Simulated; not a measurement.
# How fast states decay through SrZrO3

Wanted: the complex bands of SrZrO3 across its gap.

Method: PBE DFT, plane waves, PAW files, in the first sound run; inputs show where later runs differ.

Report form: the programs' logs are mostly left out.

### Step 1. Set-up

The structure is tetragonal, space group P4mm (No. 99). The conventional cell has a = 4.177 Å, b = 4.177 Å, c = 4.275 Å, α = 90.00°, β = 90.00°, γ = 90.00°. Sr has 12 O at 2.68 to 3.34 Å nearest. Nearest to Zr lie 6 O at 2.03 to 2.25 Å. Nearest to O lie 2 Zr at 2.03 to 2.25 Å and 4 Sr at 2.97 Å. Nearest to O lie 2 Zr at 2.10 Å and 4 Sr at 2.68 to 3.34 Å. Farther neighbours and most contacts between anions are not listed.

### Step 2. Band edges

The energy window and the wavevectors of the next steps follow from the band edges, so these are searched first, off the mesh as well.

Input file input.yaml:

```yaml
crystal:
  lattice:
    - [4.176861, 0.0, 0.0]
    - [0.0, 4.176861, 0.0]
    - [0.0, 0.0, 4.274988]
  atoms:
    - { symbol: Sr, position: [0.5, 0.5, 0.558984] }
    - { symbol: Zr, position: [0.0, 0.0, 0.004599] }
    - { symbol: O, position: [0.0, 0.0, 0.479002] }
    - { symbol: O, position: [0.5, 0.0, 0.950708] }
    - { symbol: O, position: [0.0, 0.5, 0.950708] }
kpoints:
  mp_grid: { grid: [6, 6, 5] }
  band_path: { path: [VBM, CBM], npoints: 30 }
scf:
  occupations: { method: fixed }
hamiltonian:
  xc: pbe
output:
  eigenvalues: true
```

On the command line:

```console
> dft run input.yaml --threads 2 --pin off --max-ram 4096MiB --backend cpu --events-out ev --progress --plain --runs-dir out
```

Run time: 11 s. Hardware: 2 threads of Intel Xeon 6975P-C (Granite Rapids), shared host; peak memory 0.39 GiB; 21 s of CPU time.

This step gave:

- free energy: -9439.1709 eV
- Fermi energy: 8.318 eV
- gap on the k-mesh: 3.399 eV
- gap on path: 3.330 eV, by band count; negative where bands overlap
- direct gap on path: 3.702 eV
- edge places on path: 0, 1.052 1/A along the path

Electronic bands along the path, in eV, zero at the Fermi level (highest filled level under fixed occupations); # counts the bands kept:

```csv
point,#6,#7,#8,#9,#10,#11,#12,#13
VBM,-1.35,-1.26,-0.65,0.07,5.65,5.86,6.26,6.36
halfway,-1.35,-1.17,-0.56,-0.52,4.51,4.99,5.00,6.00
CBM,-0.93,-0.47,-0.47,-0.30,3.40,3.97,3.97,4.35
```

The searched edges give 3.33 eV, under the 3.40 eV of the mesh, which misses an edge.

### Step 3. Decaying states in the gap, plane (100), k-mesh 6×5×6

This step: PBE DFT, plane waves, PAW files; complex bands by layer matching along the plane's normal.

The same crystal is laid in a cell whose first two vectors span the (100) plane (indices of the standard conventional cell, whose axes can be ordered otherwise than in the bulk input). At fixed energy and wavevector in the plane the solver finds all kz, real and complex. A few wavevectors are listed, (0, 0), (0, -0.5) and (-0.5, -0.5) in units of the plane's reciprocal vectors; the slowest state needn't be among them.

Input file input.yaml:

```yaml
crystal:
  lattice:
    - [4.176861, 0.0, 0.0]
    - [0.0, 4.274988, 0.0]
    - [0.0, 0.0, 4.176861]
  atoms:
    - { symbol: Sr, position: [0.5, 0.441016, 0.5] }
    - { symbol: Zr, position: [0.0, 0.995401, 0.0] }
    - { symbol: O, position: [0.0, 0.520998, 0.0] }
    - { symbol: O, position: [0.0, 0.049292, 0.5] }
    - { symbol: O, position: [0.5, 0.049292, 0.0] }
kpoints:
  mp_grid: { grid: [6, 5, 6] }
scf:
  occupations: { method: fixed }
hamiltonian:
  xc: pbe
output:
  eigenvalues: true
  transmission:
    leads: [[0, 0]]
    kpoints: [[0.0, 0.0], [0.0, -0.5], [-0.5, -0.5]]
    e_range: [-1.0, 4.33]
    de: 0.11
```

It took 46 s on 2 threads; peak memory 0.5 GiB.

This step gave:

```yaml
level_to_which_the_leads_are_filled: 1.699 eV from the Fermi level
decay_constant_at_the_filling_level_zone_centre: 0.3415 Å⁻¹
decay_constant_at_the_filling_level_slowest_listed_point: 0.3278 Å⁻¹
```

K parallel (0, 0); values up to 1.5 1/Å, a degenerate pair printed once or twice; energies at which all values exceed this have no row. Im kz of the slowest decaying states against energy, zero at the highest filled level on the SCF mesh:

```csv
energy (eV),decay 1 (Å⁻¹),decay 2 (Å⁻¹),decay 3 (Å⁻¹),decay 4 (Å⁻¹)
-1.0000,0.158,0.304,0.758,0.767
-0.7800,0.228,0.256,0.323,0.673
-0.4500,0.0355,0.0834,0.307,0.367
-0.2300,0.119,0.242,0.395,0.557
-0.0100,0.223,0.293,0.414,0.568
0.2100,0.266,0.322,0.428,0.580
0.5400,0.303,0.346,0.441,0.593
0.7600,0.319,0.355,0.446,0.599
0.9800,0.330,0.358,0.448,0.601
1.2000,0.338,0.358,0.447,0.602
1.5300,0.344,0.351,0.443,0.599
1.7500,0.342,0.345,0.437,0.594
1.9700,0.329,0.344,0.429,0.589
2.3000,0.303,0.338,0.412,0.577
2.5200,0.279,0.331,0.398,0.567
2.7400,0.249,0.321,0.382,0.556
2.9600,0.210,0.307,0.363,0.543
3.2900,0.110,0.279,0.328,0.520
3.5100,0.252,0.299,0.503,0.606
3.7300,0.211,0.267,0.401,0.483
3.9500,0.112,0.114,0.237,0.461
4.2800,0.0853,0.184,0.254,0.422
```

K parallel (0, -0.5); values up to 1.5 1/Å, a degenerate pair printed once or twice; energies at which all values exceed this have no row. The Im kz of the slowest decaying states by energy, zero at the highest filled level on the SCF mesh:

```csv
energy (eV),decay 1 (Å⁻¹),decay 2 (Å⁻¹),decay 3 (Å⁻¹),decay 4 (Å⁻¹)
-1.00,0.350,0.442,0.637,0.801
-0.78,0.443,0.516,0.526,0.741
-0.45,0.533,0.612,0.810,1.03
-0.23,0.0993,0.203,0.576,0.648
-0.01,0.161,0.292,0.612,0.674
0.10,0.106,0.182,0.316,0.628
0.32,0.215,0.312,0.347,0.651
0.54,0.242,0.366,0.494,0.617
0.87,0.273,0.380,0.582,0.730
1.09,0.290,0.383,0.589,0.737
1.42,0.311,0.380,0.595,0.744
1.64,0.323,0.374,0.596,0.747
1.86,0.333,0.365,0.595,0.748
2.19,0.346,0.346,0.590,0.748
2.41,0.329,0.353,0.584,0.746
2.74,0.295,0.362,0.573,0.741
2.96,0.266,0.367,0.563,0.737
3.18,0.229,0.372,0.551,0.731
3.51,0.146,0.377,0.530,0.721
3.73,0.380,0.514,0.713,0.724
4.06,0.384,0.485,0.699,0.704
4.28,0.386,0.462,0.688,0.689
```

K parallel (-0.5, -0.5); values up to 1.5 1/Å, a degenerate pair printed once or twice; energies at which all values exceed this have no row. Table of Im kz of the slowest decaying states by energy, zero at the highest filled level on the SCF mesh:

```csv
energy (eV),decay 1 (Å⁻¹),decay 2 (Å⁻¹),decay 3 (Å⁻¹),decay 4 (Å⁻¹)
-1.00,0.0270,0.596,0.914,1.01
-0.78,0.611,0.907,0.976,1.22
-0.56,0.0830,0.623,0.898,0.933
-0.34,0.152,0.634,0.874,0.887
-0.12,0.195,0.644,0.773,0.873
-0.01,0.125,0.212,0.648,0.660
0.10,0.112,0.222,0.227,0.506
0.32,0.254,0.274,0.315,0.657
0.43,0.265,0.327,0.352,0.660
0.65,0.285,0.414,0.415,0.664
0.87,0.303,0.465,0.497,0.668
1.09,0.318,0.508,0.597,0.670
1.31,0.332,0.544,0.661,0.670
1.53,0.344,0.576,0.670,0.672
1.75,0.355,0.603,0.668,0.681
1.97,0.365,0.628,0.662,0.688
2.19,0.375,0.653,0.693,0.905
2.41,0.383,0.657,0.696,0.888
2.63,0.391,0.660,0.697,0.870
2.85,0.399,0.660,0.696,0.850
2.96,0.404,0.659,0.695,0.840
3.18,0.412,0.656,0.691,0.819
3.40,0.422,0.650,0.684,0.796
3.62,0.434,0.636,0.650,0.675
3.84,0.453,0.620,0.647,0.663
4.06,0.509,0.558,0.604,0.640
4.28,0.500,0.587,0.630,0.631
```

At the listed wavevectors the last open channel is at -0.01 eV and the next at +3.40 eV on the grid. At +1.75 eV, the grid energy nearest the filling level (the middle of the gap on the SCF mesh), the slowest state at the listed wavevectors decays with κ = 0.328 Å⁻¹, its amplitude falling by e over 3.1 Å. Through 1 nm of this crystal that state's transmission falls by exp(−2 × 0.328 Å⁻¹ × 10 Å) = 0.0014.

### Step 4. Decay over the two-dimensional zone, plane (100), k-mesh 6×5×6

The listed points could miss the slowest state, so one energy near mid-gap is solved on a mesh of 16×16.

Edit input.yaml of step 3 so:

```diff
@@ -19,6 +19,2 @@
   eigenvalues: true
-  transmission:
-    leads: [[0, 0]]
-    kpoints: [[0.0, 0.0], [0.0, -0.5], [-0.5, -0.5]]
-    e_range: [-1.0, 4.33]
-    de: 0.11
+  transmission: { leads: [[0, 0]], kmesh: [16, 16], e_range: [1.67, 1.68], de: 0.05 }
```

The job ended after 53 s (2 threads; peak memory 0.54 GiB; 90 s of CPU time).

This step gave:

- least decay constant on the mesh: 0.324 Å⁻¹

Slowest decay constant (1/Å; 0 where a channel is open) over k1 and k2. At 1.6700 eV from the Fermi level.

Ten even steps from '_' (0.324) to '@' (0.442):
```
::::::::......______......::::::
--::::::::....______....::::::::
====------::::..__..::::------==
####****++++++::..::++++++****##
@@@@@@@@@@%%++--::--++%%@@@@@@@@
============++==::==++==========
::::::::::..::::..::::..::::::::
::::..........................::
::::::::::..::::..::::..::::::::
============++==::==++==========
@@@@@@@@@@%%++--::--++%%@@@@@@@@
####****++++++::..::++++++****##
====------::::..__..::::------==
--::::::::....______....::::::::
::::::::......______......::::::
::::::......__________......::::
```
Columns: k1 (b1) from -0.5 to 0.438; rows upwards: k2 (b2) from -0.5 to 0.438.

The least value on the mesh is 0.324 Å⁻¹ at +1.67 eV. At that energy the listed points give about 0.324 Å⁻¹ by interpolation, so the mesh holds no clearly slower state.

### Step 5. Complex bands, plane (001), k-mesh 6×6×5

The same for the (001) plane, at (0, 0), (0, -0.5) and (0.5, 0), to see how the decay depends on direction.

Input file input.yaml:

```yaml
crystal:
  lattice:
    - [4.176861, 0.0, 0.0]
    - [0.0, 4.176861, 0.0]
    - [0.0, 0.0, 4.274988]
  atoms:
    - { symbol: Sr, position: [0.5, 0.5, 0.558984] }
    - { symbol: Zr, position: [0.0, 0.0, 0.004599] }
    - { symbol: O, position: [0.0, 0.0, 0.479002] }
    - { symbol: O, position: [0.5, 0.0, 0.950708] }
    - { symbol: O, position: [0.0, 0.5, 0.950708] }
kpoints:
  mp_grid: { grid: [6, 6, 5] }
scf:
  occupations: { method: fixed }
hamiltonian:
  xc: pbe
output:
  eigenvalues: true
  transmission:
    leads: [[0, 0]]
    kpoints: [[0.0, 0.0], [0.0, -0.5], [0.5, 0.0]]
    e_range: [-1.0, 4.33]
    de: 0.11
```

It took 42 s on 2 threads; peak memory 0.52 GiB.

Numbers from this step:

```
decay constant at the filling level, zone centre          : 0.2907 Å⁻¹
decay constant at the filling level, slowest listed point : 0.2907 Å⁻¹
```

K parallel (0, 0); values up to 1.5 1/Å, a degenerate pair printed once or twice; energies at which all values exceed this have no row. Table of Im kz of the slowest decaying states by energy, zero at the highest filled level on the SCF mesh:

```csv
energy (eV),decay 1 (Å⁻¹),decay 2 (Å⁻¹),decay 3 (Å⁻¹),decay 4 (Å⁻¹)
-1.00,0.180,0.397,0.641,0.904
-0.78,0.153,0.318,0.432,0.715
-0.45,0.417,0.469,0.870,0.908
-0.23,0.0737,0.457,0.486,0.551
-0.01,0.141,0.487,0.500,0.527
0.10,0.162,0.487,0.499,0.505
0.32,0.195,0.468,0.513,0.518
0.54,0.220,0.463,0.518,0.532
0.87,0.248,0.458,0.521,0.547
1.09,0.262,0.454,0.520,0.553
1.42,0.279,0.444,0.515,0.557
1.64,0.287,0.435,0.509,0.557
1.86,0.294,0.424,0.501,0.556
2.19,0.300,0.403,0.485,0.550
2.41,0.301,0.385,0.473,0.543
2.74,0.300,0.353,0.451,0.530
2.96,0.295,0.327,0.436,0.520
3.18,0.286,0.295,0.390,0.419
3.51,0.232,0.262,0.396,0.484
3.73,0.107,0.172,0.235,0.381
4.06,0.170,0.363,0.380,0.434
4.28,0.0858,0.352,0.409,0.442
```

K parallel (0, -0.5); values up to 1.5 1/Å, a degenerate pair printed once or twice; energies at which all values exceed this have no row. Table of Im kz of the slowest decaying states by energy, zero at the highest filled level on the SCF mesh:

```csv
energy (eV),decay 1 (Å⁻¹),decay 2 (Å⁻¹),decay 3 (Å⁻¹),decay 4 (Å⁻¹)
-1.00,0.358,0.412,0.601,0.775
-0.78,0.370,0.499,0.633,0.912
-0.45,0.460,0.588,0.669,0.938
-0.23,0.119,0.467,0.634,0.687
-0.01,0.168,0.475,0.672,0.701
0.10,0.103,0.186,0.478,0.689
0.32,0.215,0.296,0.483,0.717
0.54,0.238,0.437,0.485,0.695
0.87,0.264,0.484,0.594,0.733
1.09,0.278,0.481,0.604,0.736
1.42,0.295,0.472,0.612,0.738
1.64,0.304,0.464,0.614,0.737
1.86,0.312,0.454,0.613,0.736
2.19,0.321,0.434,0.608,0.730
2.41,0.325,0.418,0.603,0.725
2.74,0.330,0.389,0.591,0.716
2.96,0.332,0.366,0.581,0.707
3.18,0.333,0.339,0.569,0.698
3.51,0.288,0.333,0.547,0.681
3.73,0.243,0.332,0.530,0.667
4.06,0.140,0.328,0.498,0.643
4.28,0.325,0.474,0.623,0.668
```

K parallel (0.5, 0); values up to 1.5 1/Å, a degenerate pair printed once or twice; energies at which all values exceed this have no row. Table of Im kz of the slowest decaying states by energy, zero at the highest filled level on the SCF mesh:

```csv
energy (eV),decay 1 (Å⁻¹),decay 2 (Å⁻¹),decay 3 (Å⁻¹),decay 4 (Å⁻¹)
-1.00,0.358,0.412,0.601,0.775
-0.78,0.370,0.499,0.633,0.912
-0.45,0.460,0.588,0.669,0.938
-0.23,0.119,0.467,0.634,0.687
-0.01,0.168,0.475,0.672,0.701
0.10,0.103,0.186,0.478,0.689
0.32,0.215,0.296,0.483,0.717
0.54,0.238,0.437,0.485,0.695
0.87,0.264,0.484,0.594,0.733
1.09,0.278,0.481,0.604,0.736
1.42,0.295,0.472,0.612,0.738
1.64,0.304,0.464,0.614,0.737
1.86,0.312,0.454,0.613,0.736
2.19,0.321,0.434,0.608,0.730
2.41,0.325,0.418,0.603,0.725
2.74,0.330,0.389,0.591,0.716
2.96,0.332,0.366,0.581,0.707
3.18,0.333,0.339,0.569,0.698
3.51,0.288,0.333,0.547,0.681
3.73,0.243,0.332,0.530,0.667
4.06,0.140,0.328,0.498,0.643
4.28,0.325,0.474,0.623,0.668
```

At the listed wavevectors the last open channel is at -0.01 eV and the next at +3.40 eV on the grid. At +1.75 eV, the grid energy nearest the filling level (the middle of the gap on the SCF mesh), the slowest state at the listed wavevectors decays with κ = 0.291 Å⁻¹, its amplitude falling by e over 3.4 Å; the first such run, plane (100), gave 0.328 Å⁻¹.

### Step 6. Decay over the two-dimensional zone, plane (001), k-mesh 6×6×5

Edit input.yaml of step 5 so:

```diff
@@ -19,6 +19,2 @@
   eigenvalues: true
-  transmission:
-    leads: [[0, 0]]
-    kpoints: [[0.0, 0.0], [0.0, -0.5], [0.5, 0.0]]
-    e_range: [-1.0, 4.33]
-    de: 0.11
+  transmission: { leads: [[0, 0]], kmesh: [16, 16], e_range: [1.67, 1.68], de: 0.05 }
```

The job ended after 27 s (2 threads; peak memory 0.49 GiB).

Numbers from this step:

- least decay constant on the mesh: 0.2882 Å⁻¹

Slowest decay constant (1/Å; 0 where a channel is open) over k1 and k2. At 1.6700 eV from the Fermi level.

Ten even steps from '_' (0.288) to '@' (0.310):
```
@@@@@@%%%%##**######**##%%%%@@@@
@@@@@@%%##******##******##%%@@@@
%%%%%%####**++******++**####%%%%
%%%%####**++==++++++==++**####%%
####****++==----------==++****##
##****++==--::::..::::--==++****
####****++--::______::--++****##
######**++--..______..--++**####
####****++--::______::--++****##
##****++==--::::..::::--==++****
####****++==----------==++****##
%%%%####**++==++++++==++**####%%
%%%%%%####**++******++**####%%%%
@@@@@@%%##******##******##%%@@@@
@@@@@@%%%%##**######**##%%%%@@@@
@@@@@@%%%%##############%%%%@@@@
```
Columns: k1 (b1) from -0.5 to 0.438; rows upwards: k2 (b2) from -0.5 to 0.438.

The least value on the mesh is 0.288 Å⁻¹ at +1.67 eV. At that energy the listed points give about 0.288 Å⁻¹ by interpolation, so the mesh holds no clearly slower state.

### Step 7. Band edges at another level, cutoff 1240 eV

This step: PBE DFT, plane waves, norm-conserving files.

The edges again with norm-conserving files, at the same atoms. Against that run the cutoff is 1240 eV against 420.

Edit input.yaml of step 6 so:

```diff
@@ -13,2 +13,3 @@
   mp_grid: { grid: [6, 6, 5] }
+  band_path: { path: [VBM, CBM], npoints: 30 }
 scf:
@@ -17,4 +18,4 @@
   xc: pbe
+  pseudopotentials: { kind: nc }
 output:
   eigenvalues: true
-  transmission: { leads: [[0, 0]], kmesh: [16, 16], e_range: [1.67, 1.68], de: 0.05 }
```

Wall time 62 s (2 threads); peak memory 0.54 GiB; 1.9 min of CPU time.

This step gave:

```yaml
free_energy: -3710.2278 eV
fermi_energy: 8.384 eV
gap_on_the_k_mesh: 3.398 eV
gap_on_path: 3.329 eV, by band count; negative where bands overlap
direct_gap_on_path: 3.699 eV
```

Electronic bands along the path, in eV, zero at the Fermi level (highest filled level under fixed occupations); # counts the bands kept:

```csv
point,#6,#7,#8,#9,#10,#11,#12,#13
VBM,-1.34,-1.26,-0.64,0.07,5.66,5.87,6.27,6.36
halfway,-1.35,-1.17,-0.56,-0.51,4.51,4.99,5.00,6.00
CBM,-0.93,-0.47,-0.47,-0.30,3.40,3.97,3.97,4.35
```

The searched edges give 3.33 eV, under the 3.40 eV of the mesh, which misses an edge.

[end of part 1 of 2]

[Logs are printed without paths, hosts, clocks, repeated set-up lines and the standing remarks that a program may print on its own settings, such as how far it seeks lower states.]

[Hosts, paths, dates, database ids (printed as entryN), source tags and the programs' standing remarks are cut or masked in the printed files.]
